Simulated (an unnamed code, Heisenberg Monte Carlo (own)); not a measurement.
# CrO2: checking a spin model with pencil and paper

Task: from a short table of exchange couplings for CrO2, derive the molecular field and what follows from it.

Program: the unnamed code. Level of theory: PBE with U = 3.5 eV on Cr d; plane-wave spin-polarised DFT, collinear, default PAW files, exchange couplings from one run's states. Results are calculated unless marked as measured.

**What experiment says.**

“Atomic multiplet and charge-transfer screening effects in 1s and 2p core-level X-ray photoelectron spectra of early 3d transition-metal oxides” (2024, arxiv:2401.13951) quotes from earlier work for CrO2, rutile (literature value): ordering temperature (Curie temperature (approximate)) about 390 K [Literature value cited in passing in the methods part].

### Step 1. The structure

The structure is tetragonal, space group P4_2/mnm (No. 136). Conventional cell: a = 4.421 Å, b = 4.421 Å, c = 2.917 Å, α = 90.00°, β = 90.00°, γ = 90.00°. Cr has 6 O at 1.88 to 1.92 Å nearest. Nearest to O lie 3 Cr at 1.88 to 1.92 Å. Farther neighbours and most contacts between anions are not listed.

### Step 2. What the run gave

File input.yaml:

```yaml
crystal:
  lattice:
    - [4.421, 0.0, 0.0]
    - [0.0, 4.421, 0.0]
    - [0.0, 0.0, 2.917]
  atoms:
    - { symbol: Cr, position: [0.0, 0.0, 0.0], spin: 2.0 }
    - { symbol: Cr, position: [0.5, 0.5, 0.5], spin: 2.0 }
    - { symbol: O, position: [0.301, 0.301, 0.0] }
    - { symbol: O, position: [0.199, 0.801, 0.5] }
    - { symbol: O, position: [0.699, 0.699, 0.0] }
    - { symbol: O, position: [0.801, 0.199, 0.5] }
magnetization:
  spin_polarized: true
kpoints:
  mp_grid: { grid: [8, 8, 10] }
  band_path:
    path:
      - [0.0, 0.0, 0.0]
      - [0.0, 0.5, 0.0]
      - [0.5, 0.5, 0.0]
      - [0.0, 0.0, 0.0]
      - [0.0, 0.0, 0.5]
      - [0.0, 0.5, 0.5]
      - [0.5, 0.5, 0.5]
    npoints: 11
hamiltonian:
  xc: pbe
  hubbard:
    sites: [{ species: Cr, l: d, u_eff: 3.5, starting_ns: occupation_matrices }]
scf:
  occupations: { method: fermi_dirac, width: 0.1 }
  lower_state_search: "off"
output:
  write_bands: true
  eigenstates:
    nscf_kmesh: { grid: [10, 10, 14] }
    top_band: c52
    exchange_couplings: { magnetic: [{ species: Cr }] }
checkpoint:
  read: ground.run
```

Started as:

```
dft run input.yaml --threads 4 --pin off --max-ram 8192MiB --backend cpu --events-out ev --progress --plain --runs-dir out
```

Numbers of over 12 decimals in the logs are rounded to 6 here.

The program printed:

```text
[...]
k-point 1 ↑: bands = [... 22 lower, 8.0988, 8.5638, 8.6683, 9.2712, 10.0023, 10.0023, 10.2988, 11.5385, ... 5 higher]
  k-point 2 ↑: bands = [... 22 lower, 7.7270, 8.5928, 8.7070, 9.2020, 10.0437, 10.3761, 10.3761, 11.3720, ... 5 higher]
  k-point 89 ↓: bands = [... 22 lower, 9.0927, 9.0927, 13.4100, 13.4100, 13.9927, 13.9927, 14.4634, 14.4634, ... 5 higher]
Occupation matrices written to <dir>
[key lines of the parts left out:]
SCF converged after 13 iterations
Magnetization: 4.0000 μB (28.0000 up, 24.0000 down)
Free energy (F): -9021.042601 eV
Fermi energy:    10.375369 eV
```

Wall time 31 min (4 threads of Arm Neoverse V2, shared host); peak memory 2.4 GiB; 2.1 h of CPU time.

This run about the ferromagnetic state, at constrained moments, gave the couplings below. The convention is E = −Σ J_ij e_i·e_j over ordered pairs of unit vectors, so every pair counts twice and J > 0 favours parallel moments. The Cr atoms that carry the moments see the same couplings, so one of them stands for all; s is +1 for neighbours whose moment is parallel in this state and −1 for opposed ones.

```
distance (Å)  neighbours z   s  J (meV)
        2.92             2  +1     17.4
        3.45             8  +1     14.3
        4.42             4  +1     1.41
        5.30             8  +1    0.834
        5.38             8  +1   -0.127
```

Shells beyond 5.38 Å are left out: from this cut on the running sum stays, over the next shells, within 2.5 % of the sum out to 10.7 Å, so closeness to the program's value is partly built in; the exercise shows the formula.

### Step 3. The molecular field

Replace the neighbours of one spin by their thermal mean, ⟨e_j⟩ = s_j m ẑ. Since each pair enters the energy twice, the spin feels E = −h e_z with h = 2 J₀ m and J₀ = Σ z s J. A classical unit vector in this field has m = L(h/k_BT), and the Langevin function starts as L(x) ≈ x/3. A solution with m ≠ 0 first appears where 2 J₀/(3 k_BT) = 1.

| distance (Å) | z × s × J | term (meV) | running J₀ (meV) | 2 J₀/3k_B (K) |
| --- | --- | --- | --- | --- |
| 2.92 | 2 × (+1) × (17.4) | 34.8 | 34.8 | 269 |
| 3.45 | 8 × (+1) × (14.3) | 114 | 149 | 1154 |
| 4.42 | 4 × (+1) × (1.41) | 5.64 | 155 | 1198 |
| 5.30 | 8 × (+1) × (0.834) | 6.67 | 162 | 1250 |
| 5.38 | 8 × (+1) × (-0.127) | -1.02 | 160 | 1242 |

With k_B = 0.08617 meV/K: T = 2 × 160.5 / (3 × 0.08617) = 1242 K. The program, summing all shells, gives 1214 K.

### Step 4. A check against total energies

The energy of a collinear order is −Σ z s J a spin, with the signs s of that order. Summed by program over every pair out to 10.7 Å, against the free energies of self-consistent runs at a smearing of 0.1 eV (meV a magnetic atom, above «ferro ++»; q in fractions of the reciprocal vectors of the smallest cell):

| typed order | from the couplings | self-consistent | largest moment (μB) |
| --- | --- | --- | --- |
| antiferro q=(0,1/2,0) +−+− | 121 | 133 | 1.90 |
| antiferro q=(1/2,1/2,1/2) +−+− | 194 | 201 | 1.81 |
| antiferro q=(0,1/2,1/2) +−+− | 191 | 204 | 1.81 |
| antiferro q=(0,0,1/2) +−+− | 196 | 208 | 1.82 |
| antiferro +− | 227 | 271 | 1.73 |

### Step 5. Summary of results

```yaml
j0_from_the_table: 160 meV
mean_field_temperature_by_hand: 1242 K
mean_field_temperature_of_the_program: 1214 K
```

What this shows: The table gives J₀ = 160 meV and a mean-field temperature of 1242 K, 2.3 % from the program's value. Summed by distance, the neighbours at 3.45 Å support the order most, with 114 meV. The couplings miss the energies of the other orders by up to 17 %; leaving out the last 1 Å of pairs moves the sums by up to 0.272 meV. Fluctuations lower the estimate: 890 K by Tyablikov, 910 K by Monte Carlo (own code), smoothed heat-capacity peak and 1000 K by its susceptibility peak, against 1214 K in mean field. Possible causes of the miss against experiment: the U used is a customary value.

To bear in mind: The temperatures are classical; quantum spins would order higher and widen every miss. On simple test lattices, Monte Carlo cells of this size put the heat-capacity peak about 5 % under the transition. This exercise is set only for crystals whose listed pairs give the program's mean-field value within 4 %, so that agreement is no test of the method. Temperatures are for classical spins of fixed length. The cell is a database entry; whether it is the phase that this substance takes at low temperature was not checked, so the results belong to this structure alone. The program's own search for lower states was off in the run that this rests on. This state has no gap, for one spin at least. Whether the real crystal is a metal was not checked: correlation or a distortion that this level or cell lacks can open a gap in such compounds, and a U can create order in a metal.

Calculation against experiment:

| quantity | measured | mean field, by hand | Tyablikov | Monte Carlo (own code), smoothed heat-capacity peak | its susceptibility peak |
| --- | --- | --- | --- | --- | --- |
| ordering temperature (K) | 390 | 1242 (+218.4 %) | 890 (+128.3 %) | 910 (+133.2 %) | 1000 (+156.5 %) |

Measured values from arxiv:2401.13951 (2024).

Verdict: For the ordering temperature, of the levels listed nearest comes Tyablikov (+128.3 %, a clear miss) and farthest mean field, by hand (+218.4 %, a clear miss). No cell relaxation is part of this session.

[Logs and program files are shortened in this print: banners, set-up blocks, solver, clock and traceback lines can be left out without a mark of their own.]

[Logs are printed without paths, hosts, clocks, repeated set-up lines and the standing remarks that a program may print on its own settings, such as how far it seeks lower states.]

[Hosts, paths, dates, database ids (printed as entryN), source tags and the programs' standing remarks are cut or masked in the printed files.]

[Where a cell is said to come from a database of computed structures, the database is the Materials Project.]
